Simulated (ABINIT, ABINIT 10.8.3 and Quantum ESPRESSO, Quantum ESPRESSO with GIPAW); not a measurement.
**KF (Carobbiite) in space group Fm-3m: GIPAW and the converse approach side by side**

Aim: the absolute shielding of each site of KF (Carobbiite) in space group Fm-3m by linear response (GIPAW) and by the converse method, at several levels, with their costs.

Method: DFT, plane-wave PAW; levels as the steps name them, in ABINIT 10.8.3 and Quantum ESPRESSO with GIPAW.

## 1. The starting structure

The structure is cubic, space group Fm-3m (No. 225). Conventional cell: a = 5.344 Å, b = 5.344 Å, c = 5.344 Å, α = 90.00°, β = 90.00°, γ = 90.00°. Nearest to K lie 6 F at 2.67 Å. Nearest to F lie 6 K at 2.67 Å. Farther neighbours and most contacts between anions are not listed.

## 2. GIPAW: ground state

The first road is linear response to a uniform field, which keeps the symmetry and yields every site at once.

A patched development version of Quantum ESPRESSO; PAW files made with ld1.x from the pslibrary 1.0.0 recipes.

File scf.in:

```
&control
  calculation = 'scf'
  prefix = 'x'
  outdir = './tmp/'
  pseudo_dir = './'
/
&system
  ibrav = 0
  nat = 2
  ntyp = 2
  ecutwfc = 55
  ecutrho = 330
  nbnd = 10
/
&electrons
  conv_thr = 1.0d-10
  mixing_beta = 0.7
  electron_maxstep = 100
/
ATOMIC_SPECIES
  K 39.098 K.pbe-spn-kjpaw_psl.1.0.0-gipaw.UPF
  F 18.998 F.pbe-n-kjpaw_psl.1.0.0-gipaw.UPF
CELL_PARAMETERS angstrom
  0.00000000 2.67185000 2.67185000
  2.67185000 0.00000000 2.67185000
  2.67185000 2.67185000 0.00000000
ATOMIC_POSITIONS crystal
  K 0.00000000 0.00000000 0.00000000
  F 0.50000000 0.50000000 0.50000000
K_POINTS automatic
  6 6 6 0 0 0
```

Run with:

```bash
$ mpirun -np 4 pw.x -nk 4 -in scf.in > scf.out
```

Numbers of over 12 decimals in the logs are rounded to 6 here.

The log of the run:

```text
using ibrav=0 with symmetry is DISCOURAGED, use correct ibrav instead

     bravais-lattice index     =            0
     lattice parameter (alat)  =       7.1405  a.u.
     unit-cell volume          =     257.4322 (a.u.)^3
     number of atoms/cell      =            2
     number of atomic types    =            2
     number of electrons       =        16.00
     number of Kohn-Sham states=           10
     kinetic-energy cutoff     =      55.0000  Ry
     charge density cutoff     =     330.0000  Ry
     scf convergence threshold =      1.0E-10
     mixing beta               =       0.7000
     number of iterations used =            8  plain     mixing
     Exchange-correlation= SLA-PW-PBX-PBC
                           (   1   4   3   4   0   0   0)
[...]
K                 9.00    39.09800     K ( 1.00)
     F                 7.00    18.99800     F ( 1.00)

     48 Sym. Ops., with inversion, found
[...]
number of k points=    16
[...]
Dense  grid:    26229 G-vectors     FFT dimensions: (  45,  45,  45)

     Smooth grid:    14211 G-vectors     FFT dimensions: (  36,  36,  36)

     Check: negative core charge=   -0.000002

     Initial potential from superposition of free atoms

     starting charge      15.9812, renormalised to      16.0000
     Starting wfcs are   12 randomized atomic wfcs

     Self-consistent Calculation

     iteration #  1     ecut=    55.00 Ry     beta= 0.70
     Davidson diagonalization with overlap
     ethr =  1.00E-02,  avg # of iterations =  5.8

     total energy              =    -172.46831375 Ry
     estimated scf accuracy    <       0.29919735 Ry

     iteration #  2     ecut=    55.00 Ry     beta= 0.70
     Davidson diagonalization with overlap
     ethr =  1.87E-03,  avg # of iterations =  3.6

     total energy              =    -172.50990935 Ry
     estimated scf accuracy    <       0.50151387 Ry

     iteration #  3     ecut=    55.00 Ry     beta= 0.70
     Davidson diagonalization with overlap
     ethr =  1.87E-03,  avg # of iterations =  2.0

     total energy              =    -172.61414656 Ry
     estimated scf accuracy    <       0.00263415 Ry

[...]
total energy              =    -172.61582376 Ry
[...]
iteration # 11     ecut=    55.00 Ry     beta= 0.70
     Davidson diagonalization with overlap
     ethr =  5.26E-12,  avg # of iterations =  1.3

     total energy              =    -172.61582376 Ry
     estimated scf accuracy    <          5.2E-10 Ry

     iteration # 12     ecut=    55.00 Ry     beta= 0.70
     Davidson diagonalization with overlap
     ethr =  3.23E-12,  avg # of iterations =  2.0

     The highest empty levels of an scf can be off by 1 eV or more

     End of self-consistent calculation
     [one-electron energies left out]

     highest occupied, lowest unoccupied level (ev):     1.5252    7.7010

!    total energy              =    -172.61582376 Ry
     total all-electron energy =     -1404.267253 Ry
     estimated scf accuracy    <          5.5E-12 Ry

     The total energy is the sum of the following terms:
     one-electron contribution =     -41.43847349 Ry
     hartree contribution      =      29.03609280 Ry
     xc contribution           =     -20.99783995 Ry
     ewald contribution        =     -72.62121304 Ry
     one-center paw contrib.   =     -66.59439008 Ry

     convergence has been achieved in  12 iterations
[...]
JOB DONE.
```

Wall time 4.3 s (4 MPI ranks of Arm Neoverse V2, shared host); peak memory 0.39 GiB.

## 3. GIPAW: response

File nmr.in:

```
&inputgipaw
  job = 'nmr'
  prefix = 'x'
  tmp_dir = './tmp/'
  restart_mode = 'from_scratch'
  verbosity = 'low'
  q_gipaw = 0.01
  spline_ps = .true.
  conv_threshold = 1.0d-14
  use_nmr_macroscopic_shape = .false.
  pawproj(1) = .true.
  pawproj(2) = .true.
/
```

Run with:

```bash
$ mpirun -np 4 gipaw.x -in nmr.in > nmr.out
```

The log of the run:

```text
[banner, memory and clock lines left out]
[a note of our patched build left out]

     Parallelizing q-star over 1 images

     IMPORTANT: XC functional enforced from input :
     Exchange-correlation= PBE
                           (   1   4   3   4   0   0   0)
     Any further DFT definition will be discarded
     Please, verify this is what you really want

     Check: negative core charge=   -0.000002
[...]
projs nearly linearly dependent: l=0  n1,n2= 1, 2  s=  0.99585241
[...]
alpha_pv=     52.2526 eV

     spline_ps is .false., expect some extrapolation errors

     q-space interpolation up to    66.00 Rydberg

     GIPAW job: nmr
     NMR macroscopic correction: no
[...]
Computing the magnetic susceptibility     isolve=0    ethr=  0.1000E-13
     Starting from scratch
     k-point #    1 of    16      pool #  1    cpu time:       0.5
[...]
End of magnetic susceptibility calculation

     f-sum rule (1st term):
           -15.3544         -0.0000          0.0000
            -0.0000        -15.3544          0.0000
             0.0000         -0.0000        -15.3544

     f-sum rule (2nd term):
            -0.4529         -0.0000         -0.0000
            -0.0000         -0.4529         -0.0000
            -0.0000         -0.0000         -0.4529

     f-sum rule (should be   -15.8037):
           -15.8073         -0.0000          0.0000
            -0.0000        -15.8073          0.0000
             0.0000         -0.0000        -15.8073

[... susceptibilities left out ...]
     Contributions to the NMR chemical shifts: -------------------------------

     Macroscopic shape contribution in ppm:                    0.00
             0.0000          0.0000          0.0000
             0.0000          0.0000          0.0000
             0.0000          0.0000          0.0000

     Core contribution in ppm:

     Atom  1  K   pos: (  0.000000  0.000000  0.000000)  core sigma:        1193.41
     Atom  2  F   pos: (  0.707107  0.707107  0.707107)  core sigma:         306.42

     Bare contribution in ppm:

     Atom  1  K   pos: (  0.000000  0.000000  0.000000)  bare sigma:         118.11
[...]
Atom  2  F   pos: (  0.707107  0.707107  0.707107)  bare sigma:          83.59
[...]
Diamagnetic contribution in ppm:

     Atom  1  K   pos: (  0.000000  0.000000  0.000000)  dia sigma:          -4.08
[...]
Atom  2  F   pos: (  0.707107  0.707107  0.707107)  dia sigma:          42.91
[...]
Paramagnetic contribution in ppm:

     Atom  1  K   pos: (  0.000000  0.000000  0.000000)  para sigma:        -233.55
[...]
Atom  2  F   pos: (  0.707107  0.707107  0.707107)  para sigma:         140.28
[...]
Paramagnetic US occ-occ contribution in ppm:

     Atom  1  K   pos: (  0.000000  0.000000  0.000000)  para_oo sigma:          -1.50
[...]
Atom  2  F   pos: (  0.707107  0.707107  0.707107)  para_oo sigma:           0.89
[...]
Paramagnetic US L_R Q_R contribution in ppm:

     Atom  1  K   pos: (  0.000000  0.000000  0.000000)  para_lq sigma:         102.71
[...]
Atom  2  F   pos: (  0.707107  0.707107  0.707107)  para_lq sigma:        -315.07
[...]
Total NMR chemical shifts in ppm: ---------------------------------------
     (adopting the Simpson convention for anisotropy and asymmetry)-----------

     Atom  1  K   pos: (  0.000000  0.000000  0.000000)  Total sigma:        1175.11
[...]
K       1    anisotropy:     -0.00    eta:    0.0000
[...]
Atom  2  F   pos: (  0.707107  0.707107  0.707107)  Total sigma:         259.02
[...]
F       2    anisotropy:     -0.00    eta:    0.0000
[...]
```

The job ended after 28 s (4 MPI ranks; peak memory 0.26 GiB; 1.9 min of CPU time).

(Part 1 of 2 ends here.)

[Banner, clock, file and dataset-listing lines were taken out of the logs.]

[Logs are printed without paths, hosts, clocks, repeated set-up lines and the standing remarks that a program may print on its own settings, such as how far it seeks lower states.]

[Hosts, paths, dates, database ids (printed as entryN), source tags and the programs' standing remarks are cut or masked in the printed files.]

[This study's Quantum ESPRESSO runs used a patched development version (8.0dev).]
